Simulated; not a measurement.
# Calculated records

```
ZrO2 (Cubic zirconia, Fm-3m): from the cell to its phonons
1.0
     0.00000    2.51324    2.51324
     2.51324    0.00000    2.51324
     2.51324    2.51324    0.00000
Zr O
1 2
Direct
  0.00000 0.00000 0.00000
  0.25000 0.25000 0.25000
  0.75000 0.75000 0.75000
# method: DFT LDA, scalar-relativistic, plane waves, PAW; PAW set soft_1
# program: unnamed code
# settings of one run: cutoff 420 eV, 8×8×8 k-mesh, 4×4×4 q-mesh, fixed occupations, PAW set soft 1
# cost: 5 runs, 44 s in all on 8 threads of Arm Neoverse V2, shared host (the runs of this entry)
# notes: The database entry behind the starting cell differs from later determinations by our own check (about 0.5 % short). The program’s warnings: phonon interpolation lacks quadrupole term and vibrations at or below zero. The program warns that the interpolation holds no quadrupole term, so branches close to Γ can be off in this crystal. The PAW files were made for PBE and serve the other functionals too. With the macroscopic field of the longitudinal modes the top of the zone-centre spectrum lies at 664 cm⁻¹, against 580 cm⁻¹ without it. These are harmonic frequencies at zero temperature: anharmonic shifts, linewidths and thermal expansion are left out.
# space group after relaxation (within 0.01 Å): Fm-3m
# volume per atom: 10.6 Å³
# gap on the k-mesh: 3.35 eV
# highest optical mode at the zone centre (no LO-TO term): 580 cm⁻¹
# top of the zone-centre spectrum with the field: 664 cm⁻¹
# lowest optical zone-centre mode: 262 cm⁻¹
# mean high-frequency dielectric constant: 5.80
# mean static dielectric constant: 37.1
# largest Born charge (third of the trace): 5.74 e
# lowest mode on the q mesh (acoustic modes at Γ apart): -193 cm⁻¹
# highest frequency on the path or at a solved wavevector: 692 cm⁻¹
# imaginary modes on the 4×4×4 q mesh: yes
```

[Logs are printed without paths, hosts, clocks, repeated set-up lines and the standing remarks that a program may print on its own settings, such as how far it seeks lower states.]

[Hosts, paths, dates, database ids (printed as entryN), source tags and the programs' standing remarks are cut or masked in the printed files.]
